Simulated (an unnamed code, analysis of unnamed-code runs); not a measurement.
**V_F-V_F (F2 centre) in LiF (Fm-3m), charge 0**

How does the lattice of LiF (Fm-3m) respond to V_F-V_F (F2 centre) at charge 0, and which states lie at the filling edge? The model is a cell of 64 host atoms with 2 F taken out.

Calculated with the unnamed code; plane-wave PAW DFT, r2SCAN; relaxation and single points of a defect supercell.

### Step 1. Starting point

The cell holds 62 atoms: 32 Li and 30 F. Its edges and angles: a = 7.979 Å, b = 7.979 Å, c = 7.979 Å, α = 90.0°, β = 90.0°, γ = 90.0°. It derives from LiF (space group Fm-3m). Nearest the centre at fractional (0.250, 0.375, 0.375): Li11 at 1.41 Å, Li18 at 1.41 Å, Li32 at 2.44 Å, Li2 at 2.44 Å, F20 at 2.44 Å, Li24 at 2.44 Å, F13 at 2.44 Å, F44 at 2.44 Å.

Coordinates:

```xyz
62
Lattice="7.9793 0.0000 0.0000 0.0000 7.9793 0.0000 0.0000 0.0000 7.9793" Properties=species:S:1:pos:R:3 pbc="T T T"
Li    0.0000    0.0000    0.0000
Li    0.0000    1.9948    1.9948
Li    1.9948    0.0000    1.9948
Li    1.9948    1.9948    0.0000
F     0.0000    0.0000    1.9948
F     0.0000    1.9948    0.0000
F     1.9948    0.0000    0.0000
Li    0.0000    0.0000    3.9896
Li    0.0000    1.9948    5.9845
Li    1.9948    0.0000    5.9845
Li    1.9948    1.9948    3.9896
F     0.0000    0.0000    5.9845
F     0.0000    1.9948    3.9896
F     1.9948    0.0000    3.9896
F     1.9948    1.9948    5.9845
Li    0.0000    3.9896    0.0000
Li    0.0000    5.9845    1.9948
Li    1.9948    3.9896    1.9948
Li    1.9948    5.9845    0.0000
F     0.0000    3.9896    1.9948
F     0.0000    5.9845    0.0000
F     1.9948    3.9896    0.0000
F     1.9948    5.9845    1.9948
Li    0.0000    3.9896    3.9896
Li    0.0000    5.9845    5.9845
Li    1.9948    3.9896    5.9845
Li    1.9948    5.9845    3.9896
F     0.0000    3.9896    5.9845
F     0.0000    5.9845    3.9896
F     1.9948    5.9845    5.9845
Li    3.9896    0.0000    0.0000
Li    3.9896    1.9948    1.9948
Li    5.9845    0.0000    1.9948
Li    5.9845    1.9948    0.0000
F     3.9896    0.0000    1.9948
F     3.9896    1.9948    0.0000
F     5.9845    0.0000    0.0000
F     5.9845    1.9948    1.9948
Li    3.9896    0.0000    3.9896
Li    3.9896    1.9948    5.9845
Li    5.9845    0.0000    5.9845
Li    5.9845    1.9948    3.9896
F     3.9896    0.0000    5.9845
F     3.9896    1.9948    3.9896
F     5.9845    0.0000    3.9896
F     5.9845    1.9948    5.9845
Li    3.9896    3.9896    0.0000
Li    3.9896    5.9845    1.9948
Li    5.9845    3.9896    1.9948
Li    5.9845    5.9845    0.0000
F     3.9896    3.9896    1.9948
F     3.9896    5.9845    0.0000
F     5.9845    3.9896    0.0000
F     5.9845    5.9845    1.9948
Li    3.9896    3.9896    3.9896
Li    3.9896    5.9845    5.9845
Li    5.9845    3.9896    5.9845
Li    5.9845    5.9845    3.9896
F     3.9896    3.9896    5.9845
F     3.9896    5.9845    3.9896
F     5.9845    3.9896    3.9896
F     5.9845    5.9845    5.9845
```

The host's dielectric constants go in as inputs: 2.09 for the electrons alone, 9.00 with the ions, computed on the host (DFPT, PBEsol, on the r2SCAN cell), and a cell off the functional's own equilibrium shifts the ionic part.

The cell's shortest repeat is 8.0 Å.

The total moment is held at 2 μB.

### Step 2. Geometry, r2SCAN

Random displacements of about 0.05 Å break the site symmetry at the start, so that the relaxation can reach a distorted minimum if there is one. Forces are taken at the zone centre alone. The moment is locked at 2 μB to get this spin state; other moments, where tried, are runs of their own.

Input file q0_M2.relax_smeared/input.yaml:

```yaml
crystal:
  lattice:
    - [3.98963446, 0.0, 0.0]
    - [0.0, 3.98963446, 0.0]
    - [0.0, 0.0, 3.98963446]
  atoms:
    - { symbol: Li, position: [0.0, 0.0, 0.0] }
    - { symbol: Li, position: [0.0, 0.5, 0.5] }
    - { symbol: Li, position: [0.5, 0.0, 0.5] }
    - { symbol: Li, position: [0.5, 0.5, 0.0] }
    - { symbol: F, position: [0.0, 0.0, 0.5] }
    - { symbol: F, position: [0.0, 0.5, 0.0] }
    - { symbol: F, position: [0.5, 0.0, 0.0] }
    - { symbol: F, position: [0.5, 0.5, 0.5] }
  supercell: [2, 2, 2]
  defects: [{ vacancy: 30 }, { vacancy: 7 }]
basis:
  ecutwfc: 500
  xc_grid: 2
hamiltonian:
  xc: r2scan
kpoints:
  mp_grid: { grid: [1, 1, 1] }
magnetization:
  spin_polarized: true
  initial_magnetization: 2
  spin_locking: { lock_magnetization: hard }
scf:
  occupations: { method: fermi_dirac, width: 0.01 }
  max_iter: 100
output:
  forces: true
  charged_corrections:
    epsilon: 2.09
    static_epsilon: 9.0
    defect_position: [0.25, 0.375, 0.375]
relax:
  f_tol: 0.01
  max_steps: 80
  random_displacement: { amplitude: 0.05, seed: 4207 }
checkpoint:
  write: "../q0_M2.relax_smeared.run"
  compress: false
  write_wavefunctions: true
  write_every: 100000
```

The run is started by

```bash
dft run input.yaml --threads 4 --pin off --max-ram 14131MiB --backend cpu --events-out ev --progress --plain --runs-dir out
```

Numbers of over 12 decimals in the logs are rounded to 6 here.

Output:

```text
[... repeated set-up lines and file paths are left out, and long positions are rounded to six places ...]
Warning: This run holds its total moment fixed (magnetization.spin_locking.lock_magnetization: hard) and mixes its density by anderson or broyden (scf.mixing.algorithm, typed or taken by auto). [...]
Engine: dft, aarch64-unknown-linux-gnu
Pseudopotentials: kind: paw
Pseudopotential: Li, paw, valence charge 3, recommended cutoff 500 eV (meta_gga), Li.paw
Pseudopotential: F, paw, valence charge 7, recommended cutoff 500 eV (meta_gga), F.paw
Functional definition: r2SCAN
  parameter k0 = 0.174
  parameter k1 = 0.065
  parameter a1 = 4.9479
  exchange = r2scan_x(k0 = k0, k1 = k1, a1 = a1)
  correlation = r2scan_c
Crystal: 62 atoms, lattice volume = 508.030 Å³
Basis set: ecut = 500 eV, 12965 PW (Γ), exchange–correlation on 120×120×120 points (8 copies of the dense FFT grid, shifted against one another)
Bands: 216, of which v1, the nominal top of the filled ones, is band 153 counted from 1 (152 counted from 0)
Symmetry: 1 space group operations
k-points: 1
Non-local potential: Li, projectors of the file, l = 0: 3, l = 1: 2, l = 2: 1
Non-local potential: F, projectors of the file, l = 0: 2, l = 1: 2, l = 2: 1
PAW form: soft (Blöchl's): semilocal exchange-correlation on the pseudo side does not see the compensation charge
PAW frozen core: F, regenerated for the run's functional (the file was generated under x = pbe(κ = 0.804, μ = 0.219515), c = pbe(β = 0.066725))
PAW one-centre angular grid: Li, 302 points (default); XC on 327 of its mesh's 2665 points in the sphere
PAW one-centre angular grid: F, 302 points (default); XC on 160 Gauss nodes
Initial density: superposition of atomic densities (chi_scale 0.1, normalization cell, long waves kept (reshape's long-wave potential 0.57 eV rms))
Starting moments: Σ|m| = 2 μB on 62 of 62 sites
Initial wavefunctions: pseudopotential atomic-orbital guess
Functional: x = r2scan, c = r2scan; τ floored in thin density (d = 2e-4 eV/Å³)
SCF iter   1: F=—  HF=-30949.046726 eV  |F-HF|=—  |Δ(HF+E_count)|=         —  Δρ=3.31e-2 (↑2.84e-2 ↓3.31e-2)  dr2=1.15e1  dr2_τ=1.65e-1  dr2_m=2.53e-1  M=2.000 μB ∫|m|=2.052 μB  β_m=1.20  ethr=3.10e-3  ⟨swp⟩=5.0  Hψ=1572  notcnv=0  defer=78
preconditioner: auto → Resta (q_TF=auto, 2.507 Å⁻¹)  ε∞=2.9  [insulator: Δε(μ)=3.626 eV  Ē_g=16.064 eV  σ=0.010 eV  W_gap=1.00  n_scr=146 (ndim 8)  ℏωp=22.2 eV  f_vac=0.000  D(μ)=0.00/eV (n_scr^D=0)  ε∞_Penn≈2.9]
spin=Collinear: Resta preconditioning applied to the charge; magnetization (m = ρ↑ − ρ↓) channel mixes plain (no charge-response kernel on spin).
SCF iter   2: F=—  HF=-30955.195064 eV  |F-HF|=—  |Δ(HF+E_count)|=    6.15e0  Δρ=2.19e-2 (↑2.19e-2 ↓2.06e-2)  dr2=6.02e0  dr2_τ=3.77e-1  dr2_m=6.60e-3  M=2.000 μB ∫|m|=2.081 μB  β_m=1.20  ethr=3.10e-3  ⟨swp⟩=3.0  Hψ=518  notcnv=0  defer=117  κ⁻¹=1.0e0(r=1)
SCF iter   3: F=—  HF=-30957.113745 eV  |F-HF|=—  |Δ(HF+E_count)|=    1.92e0  Δρ=1.12e-2 (↑9.46e-3 ↓1.12e-2)  dr2=1.65e0  dr2_τ=3.92e-2  dr2_m=1.31e-2  M=2.000 μB ∫|m|=2.030 μB  β_m=1.20  ethr=1.97e-3  ⟨swp⟩=3.0  Hψ=558  notcnv=0  defer=117  κ⁻¹=3.1e-1(r=2)
SCF iter   4: F=—  HF=-30957.265700 eV  |F-HF|=—  |Δ(HF+E_count)|=   1.52e-1  Δρ=2.89e-3 (↑2.84e-3 ↓2.89e-3)  dr2=1.53e-1  dr2_τ=1.05e-2  dr2_m=1.64e-3  M=2.000 μB ∫|m|=2.032 μB  β_m=1.20  ethr=5.39e-4  ⟨swp⟩=3.5  Hψ=800  notcnv=0  defer=117  κ⁻¹=4.5e-2(r=3)
SCF iter   5: F=—  HF=-30957.319648 eV  |F-HF|=—  |Δ(HF+E_count)|=   5.39e-2  Δρ=1.63e-3 (↑1.63e-3 ↓1.53e-3)  dr2=2.94e-2  dr2_τ=8.70e-4  dr2_m=2.45e-4  M=2.000 μB ∫|m|=2.028 μB  β_m=1.20  ethr=5.01e-5  ⟨swp⟩=5.0  Hψ=704  notcnv=0  defer=113  κ⁻¹=7.9e-3(r=4)
SCF iter   6: F=—  HF=-30957.339723 eV  |F-HF|=—  |Δ(HF+E_count)|=   2.01e-2  Δρ=1.10e-3 (↑1.07e-3 ↓1.10e-3)  dr2=1.21e-2  dr2_τ=3.06e-4  dr2_m=2.20e-5  M=2.000 μB ∫|m|=2.028 μB  β_m=1.20  ethr=9.62e-6  ⟨swp⟩=4.0  Hψ=441  notcnv=0  defer=113  κ⁻¹=7.4e-4(r=5)
SCF iter   7: F=—  HF=-30957.354971 eV  |F-HF|=—  |Δ(HF+E_count)|=   1.52e-2  Δρ=3.07e-4 (↑3.07e-4 ↓2.89e-4)  dr2=1.38e-3  dr2_τ=2.28e-5  dr2_m=2.60e-5  M=2.000 μB ∫|m|=2.029 μB  β_m=1.20  ethr=3.96e-6  ⟨swp⟩=5.0  Hψ=623  notcnv=0  defer=113  κ⁻¹=2.2e-4(r=6)
SCF iter   8: F=—  HF=-30957.354903 eV  |F-HF|=—  |Δ(HF+E_count)|=   6.79e-5  Δρ=1.20e-4 (↑1.19e-4 ↓1.20e-4)  dr2=2.10e-4  dr2_τ=4.60e-6  dr2_m=2.66e-6  M=2.000 μB ∫|m|=2.029 μB  β_m=1.20  ethr=4.52e-7  ⟨swp⟩=4.0  Hψ=760  notcnv=0  defer=112  κ⁻¹=5.0e-5(r=7)
SCF iter   9: F=—  HF=-30957.354954 eV  |F-HF|=—  |Δ(HF+E_count)|=   5.07e-5  Δρ=8.01e-5 (↑7.78e-5 ↓8.01e-5)  dr2=7.14e-5  dr2_τ=1.47e-6  dr2_m=6.28e-7  M=2.000 μB ∫|m|=2.029 μB  β_m=1.20  ethr=6.86e-8  ⟨swp⟩=2.5  Hψ=601  notcnv=0  defer=112  κ⁻¹=7.4e-6(r=8)
SCF iter  10: F=—  HF=-30957.354977 eV  |F-HF|=—  |Δ(HF+E_count)|=   2.34e-5  Δρ=3.57e-5 (↑3.57e-5 ↓3.41e-5)  dr2=1.17e-5  dr2_τ=2.54e-7  dr2_m=9.06e-8  M=2.000 μB ∫|m|=2.029 μB  β_m=1.20  ethr=2.33e-8  ⟨swp⟩=2.5  Hψ=613  notcnv=0  defer=112  κ⁻¹=2.8e-6(r=8)
SCF iter  11: F=—  HF=-30957.354990 eV  |F-HF|=—  |Δ(HF+E_count)|=   1.28e-5  Δρ=9.46e-6 (↑9.46e-6 ↓9.44e-6)  dr2=1.43e-6  dr2_τ=3.66e-8  dr2_m=1.07e-8  M=2.000 μB ∫|m|=2.029 μB  β_m=1.20  ethr=8.17e-10  ⟨swp⟩=1.5  Hψ=1129  notcnv=0  κ⁻¹=6.8e-7(r=8)
SCF iter  12: F=-30957.354989 eV  HF=-30957.354989 eV  |F-HF|=1.60e-7  |Δ(HF+E_count)|=   6.34e-7  Δρ=5.37e-6 (↑5.32e-6 ↓5.37e-6)  dr2=4.06e-7  dr2_τ=1.20e-8  dr2_m=2.67e-9  M=2.000 μB ∫|m|=2.029 μB  ethr=4.66e-10  ⟨swp⟩=3.0  Hψ=932  notcnv=0
SCF 1 converged in 12 iterations: F = -30957.354989 eV  dr2 = 4.06e-7
  greatest PAW one-centre occupation: 0.999 electrons in one spin orbital (limit 2), on the Li atom at site 39 (counted from 0), in its partial waves of l = 0
relax step   1: F+E_penalty+E_count = -30957.35498905 eV  Δ(F+E_penalty+E_count) = +0.000e0 eV  max|allowed force component| = 4.238e-1 eV/Å  Δτ_max = 0.0000 Å  (12 SCF iters, dr2 threshold 2.50e-6 eV, accepted)
[... the SCF cycles and remarks between the steps are left out from here to the last step ...]
relax step   2: F+E_penalty+E_count = -30957.61648729 eV  Δ(F+E_penalty+E_count) = -2.615e-1 eV  max|allowed force component| = 2.277e-1 eV/Å  Δτ_max = 0.0431 Å  (8 SCF iters, dr2 threshold 1.12e-5 eV, accepted)
relax step   3: F+E_penalty+E_count = -30957.79193829 eV  Δ(F+E_penalty+E_count) = -1.755e-1 eV  max|allowed force component| = 1.991e-2 eV/Å  Δτ_max = 0.0615 Å  (8 SCF iters, dr2 threshold 3.24e-6 eV, accepted)
SCF iter   1: F=—  HF=-30957.791630 eV  |F-HF|=—  |Δ(HF+E_count)|=         —  Δρ=1.88e-4 (↑1.61e-4 ↓1.88e-4)  dr2=2.60e-4  dr2_τ=1.63e-3  dr2_m=3.18e-6  M=2.000 μB ∫|m|=2.029 μB  β_m=1.20  ethr=1.12e-6  ⟨swp⟩=5.0  Hψ=1137  notcnv=0  defer=116
SCF iter   2: F=—  HF=-30957.792388 eV  |F-HF|=—  |Δ(HF+E_count)|=   7.58e-4  Δρ=1.27e-4 (↑1.27e-4 ↓1.27e-4)  dr2=1.51e-4  dr2_τ=5.52e-6  dr2_m=9.40e-8  M=2.000 μB ∫|m|=2.029 μB  β_m=1.20  ethr=8.49e-8  ⟨swp⟩=2.0  Hψ=777  notcnv=0  defer=116  κ⁻¹=1.0e0(r=1)
SCF iter   3: F=—  HF=-30957.792434 eV  |F-HF|=—  |Δ(HF+E_count)|=   4.65e-5  Δρ=6.46e-5 (↑6.44e-5 ↓6.46e-5)  dr2=4.54e-5  dr2_τ=1.37e-6  dr2_m=7.23e-8  M=2.000 μB ∫|m|=2.029 μB  β_m=1.20  ethr=4.93e-8  ⟨swp⟩=2.0  Hψ=320  notcnv=0  defer=116  κ⁻¹=2.1e-2(r=2)
SCF iter   4: F=—  HF=-30957.792303 eV  |F-HF|=—  |Δ(HF+E_count)|=   1.32e-4  Δρ=1.61e-5 (↑1.61e-5 ↓1.57e-5)  dr2=2.21e-6  dr2_τ=4.42e-8  dr2_m=7.38e-9  M=2.000 μB ∫|m|=2.029 μB  β_m=1.20  ethr=1.48e-8  ⟨swp⟩=2.5  Hψ=496  notcnv=0  defer=116  κ⁻¹=4.4e-4(r=3)
SCF iter   5: F=—  HF=-30957.792303 eV  |F-HF|=—  |Δ(HF+E_count)|=   4.82e-8  Δρ=9.84e-6 (↑9.72e-6 ↓9.84e-6)  dr2=8.34e-7  dr2_τ=2.27e-8  dr2_m=2.12e-9  M=2.000 μB ∫|m|=2.029 μB  β_m=1.20  ethr=7.23e-10  ⟨swp⟩=2.0  Hψ=332  notcnv=0  defer=116  κ⁻¹=2.0e-4(r=4)
SCF iter   6: F=—  HF=-30957.792303 eV  |F-HF|=—  |Δ(HF+E_count)|=   1.79e-7  Δρ=2.96e-6 (↑2.80e-6 ↓2.96e-6)  dr2=8.78e-8  dr2_τ=4.06e-9  dr2_m=1.33e-9  M=2.000 μB ∫|m|=2.029 μB  β_m=1.20  ethr=3.27e-11  ⟨swp⟩=2.0  Hψ=1216  notcnv=0  κ⁻¹=2.5e-5(r=5)
SCF iter   7: F=-30957.792303 eV  HF=-30957.792303 eV  |F-HF|=1.47e-8  |Δ(HF+E_count)|=   2.24e-8  Δρ=1.53e-6 (↑1.53e-6 ↓1.53e-6)  dr2=2.00e-8  dr2_τ=1.25e-9  dr2_m=3.28e-10  M=2.000 μB ∫|m|=2.029 μB  ethr=2.87e-11  ⟨swp⟩=3.0  Hψ=807  notcnv=0
SCF 4 converged in 7 iterations: F = -30957.792303 eV  dr2 = 2.00e-8
relax step   4: F+E_penalty+E_count = -30957.79230282 eV  Δ(F+E_penalty+E_count) = -3.645e-4 eV  max|allowed force component| = 1.786e-3 eV/Å  Δτ_max = 0.0047 Å  (7 SCF iters, accepted)
NSCF: frozen V_eff on 1 k-points
the band table was solved once a step of the walk had ended and its energy, with any forces and stress, was formed, with the checks that follow a solve (1903 applications of the Hamiltonian). They found nothing against the state; [...]
iter 1 solved again at ethr=6.50e-12 eV; its pass at ethr=3.10e-3 eV (dr2=1.99e-8 eV) is discarded
SCF iter   1: F=—  HF=-30957.792303 eV  |F-HF|=—  |Δ(HF+E_count)|=         —  Δρ=1.53e-6 (↑1.52e-6 ↓1.53e-6)  dr2=1.99e-8  dr2_τ=1.24e-9  dr2_m=3.23e-10  M=2.000 μB ∫|m|=2.029 μB  β_m=1.20  ethr=6.50e-12  ⟨swp⟩=1.0  Hψ=1204  notcnv=0
SCF iter   2: F=-30957.792303 eV  HF=-30957.792303 eV  |F-HF|=8.85e-9  |Δ(HF+E_count)|=   7.53e-9  Δρ=1.12e-6 (↑1.12e-6 ↓1.12e-6)  dr2=1.17e-8  dr2_τ=6.43e-10  dr2_m=8.97e-12  M=2.000 μB ∫|m|=2.029 μB  ethr=6.50e-12  ⟨swp⟩=2.0  Hψ=746  notcnv=0
SCF 5 converged in 2 iterations: F = -30957.792303 eV  dr2 = 1.17e-8
NSCF: frozen V_eff on 1 k-points
the band table was solved once a step of the walk had ended and its energy, with any forces and stress, was formed, with the checks that follow a solve (1464 applications of the Hamiltonian). They found nothing against the state; [...]
SCF converged after 2 iterations
Stability not checked: this state was not tested for a lower state beside it, because the mixer in use, unlike msr1, does not test its closes by its own steps (another_mixer; see scf.mixing.algorithm and scf.lower_state_search)
Magnetization: 2.0000 μB (154.0000 up, 152.0000 down)
Absolute magnetization: 2.0300 μB (∫|ρ↑−ρ↓|, with the PAW one-centre terms)
Spin contamination: 0.0011 ħ² per cell (⟨S²⟩ above its minimum at these occupations)
Per-site moments (μB) at R_I (Å): [(4.063634834247371e-5, 0.821849), (0.016463, 0.808765), (0.017133, 0.802972), [... 59 left out ...]
Free energy (F): -30957.792303 eV
Harris-Foulkes:  -30957.792303 eV  (|F-HF|=8.85e-9)
Internal energy: -30957.792303 eV  (E = F + TS)
E sigma→0 (E₀):  -30957.792303 eV
Fermi energy:    7.576792 (↑ 8.981188, ↓ 4.143936) eV
--- Per-component energies (eV) ---
  E_band       = -4037.243781
  E_kinetic    = 7024.674227
  E_local      = -20491.364339  (includes V_loc(G=0)·N_el)
  E_nonlocal   = 1124.287368
  E_hartree    = 7323.129129
  E_xc         = -2756.348224
  E_vxc        = -4031.226913  (∫ρ·V_xc dr)
  E_paw        = -6796.848063  (= ΣΔE_a)
  E_vpaw       = -2601.805097  (= ΣTr[D̂ρ^β])
  E_aug_tail   = 0.034161  (compensation charges beyond the density's cutoff)
  E_vtau       = 291.896927  (kinetic-family band-sum trace: ∫τ·v_τ [+ j·A + Jᵃ·Aᵃ] dr)
  E_ewald      = -16384.414817
  E_core_change = -0.941746  (= ΣΔE_core)
  E_smearing   = -0.000000  (= −TS)
  E_closure    = 0.000000  (closes the sum)
  Σ components = -30957.792303   (vs F -30957.792303, Δ=0.00e0)
--- Forces (eV/Å), atoms counted from 1 ---
  atom   1  Li     0.00038559     0.00093852     0.00009516
  atom   2  Li     0.00099662    -0.00017212    -0.00011618
  [... 8 atoms left out ...]
  atom  11  Li    -0.00019991     0.00025018    -0.00028782
  [... 1 atom left out ...]
  atom  13  F     -0.00182069     0.00019504     0.00001633
  [... 4 atoms left out ...]
  atom  18  Li     0.00000246     0.00011803     0.00037966
  [... 1 atom left out ...]
  atom  20  F     -0.00118004    -0.00159823     0.00076893
  [... 3 atoms left out ...]
  atom  24  Li     0.00093478     0.00011120    -0.00012000
  [... 7 atoms left out ...]
  atom  32  Li    -0.00118614    -0.00019198    -0.00005085
  [... 11 atoms left out ...]
  atom  44  F      0.00149325    -0.00013059    -0.00062655
  [... 6 atoms left out ...]
  atom  51  F      0.00105560     0.00011891     0.00022243
  [... 3 atoms left out ...]
  atom  55  Li    -0.00155020     0.00004589    -0.00039104
  [... 7 atoms left out ...]
  max |Σ_I F_I| component: 2.35e-3 eV/Å
--- Band table (eV) ---
  k-point 0 ↑: bands = ["-41.5432", "-41.5083", "-41.5061", "-41.5038", [... 208 left out ...] "19.3647", "19.3897", "19.3943", "19.4557"]
  k-point 0 ↓: bands = ["-41.5395", "-41.5058", "-41.5048", "-41.5019", [... 208 left out ...] "19.3772", "19.3960", "19.3976", "19.4634"]
--- Relaxed structure (4 steps of the walk, 4 accepted, 0 SCFs on fresh bases) ---
  F+E_penalty+E_count = -30957.79230282 eV   max|allowed force component| = 1.786e-3 eV/Å
  atoms:
    - { symbol: Li, position: [-0.000577, 0.000224, -0.000562] }
    - { symbol: Li, position: [-0.004611, 0.250336, 0.249497] }
    [... 8 atoms left out ...]
    - { symbol: Li, position: [0.249643, 0.245876, 0.503642] }
    [... 1 atom left out ...]
    - { symbol: F, position: [-0.002255, 0.249368, 0.500128] }
    [... 4 atoms left out ...]
    - { symbol: Li, position: [0.249631, 0.504423, 0.245072] }
    [... 1 atom left out ...]
    - { symbol: F, position: [-0.002293, 0.500990, 0.248532] }
    [... 3 atoms left out ...]
    - { symbol: Li, position: [-0.004600, 0.499988, 0.499146] }
    [... 7 atoms left out ...]
    - { symbol: Li, position: [0.503939, 0.250343, 0.249502] }
    [... 11 atoms left out ...]
    - { symbol: F, position: [0.501578, 0.249382, 0.500144] }
    [... 6 atoms left out ...]
    - { symbol: F, position: [0.501603, 0.500928, 0.248558] }
    [... 3 atoms left out ...]
    - { symbol: Li, position: [0.503947, 0.499976, 0.499160] }
    [... 7 atoms left out ...]
```

Wall time 72 s (4 threads of Arm Neoverse V1, shared host); peak memory 1.2 GiB; 4.6 min of CPU time.

Relaxation path:

| step | energy less that of the first step (eV) | largest force component (eV/Å) |
| --- | --- | --- |
| 1 | 0.0000 | 0.4238 |
| 2 | -0.2615 | 0.2277 |
| 3 | -0.4369 | 0.0199 |
| 4 | -0.4373 | 0.0018 |

The atoms that moved most (Å, from the sites as typed, ahead of the random displacement, the mean shift of all atoms taken out):

| atom | dx | dy | dz | length |
| --- | --- | --- | --- | --- |
| Li11 | 0.000 | -0.034 | 0.034 | 0.048 |
| Li18 | 0.000 | 0.034 | -0.034 | 0.048 |
| Li27 | 0.000 | 0.040 | 0.013 | 0.042 |
| Li26 | 0.000 | 0.013 | 0.040 | 0.042 |
| Li3 | 0.000 | -0.040 | -0.013 | 0.042 |
| Li4 | 0.000 | -0.013 | -0.039 | 0.042 |
| Li55 | 0.034 | -0.001 | -0.002 | 0.034 |
| Li32 | 0.034 | 0.002 | 0.001 | 0.034 |

The largest force component ends at 0.0018 eV/Å, within the tolerance of 0.01 eV/Å. The energy fell by 0.44 eV, counted from the randomly displaced start.

Neighbours of the ideal centre at the end:

| atom | distance (Å) |
| --- | --- |
| Li11 | 1.454 |
| Li18 | 1.463 |
| F44 | 2.456 |
| F13 | 2.460 |
| F51 | 2.461 |
| F20 | 2.466 |
| Li55 | 2.466 |
| Li32 | 2.469 |
| Li24 | 2.470 |
| Li2 | 2.474 |

(Part 1 of 2 ends here.)

[Logs are printed without paths, hosts, clocks, repeated set-up lines and the standing remarks that a program may print on its own settings, such as how far it seeks lower states.]

[Hosts, paths, dates, database ids (printed as entryN), source tags and the programs' standing remarks are cut or masked in the printed files.]

[A defect's name tells the site on which it was built; relaxed atoms can leave that site.]

[For some hosts the program warned that the k-mesh of the response run may be too coarse for force constants and the static dielectric constant; such warnings are not shown here.]
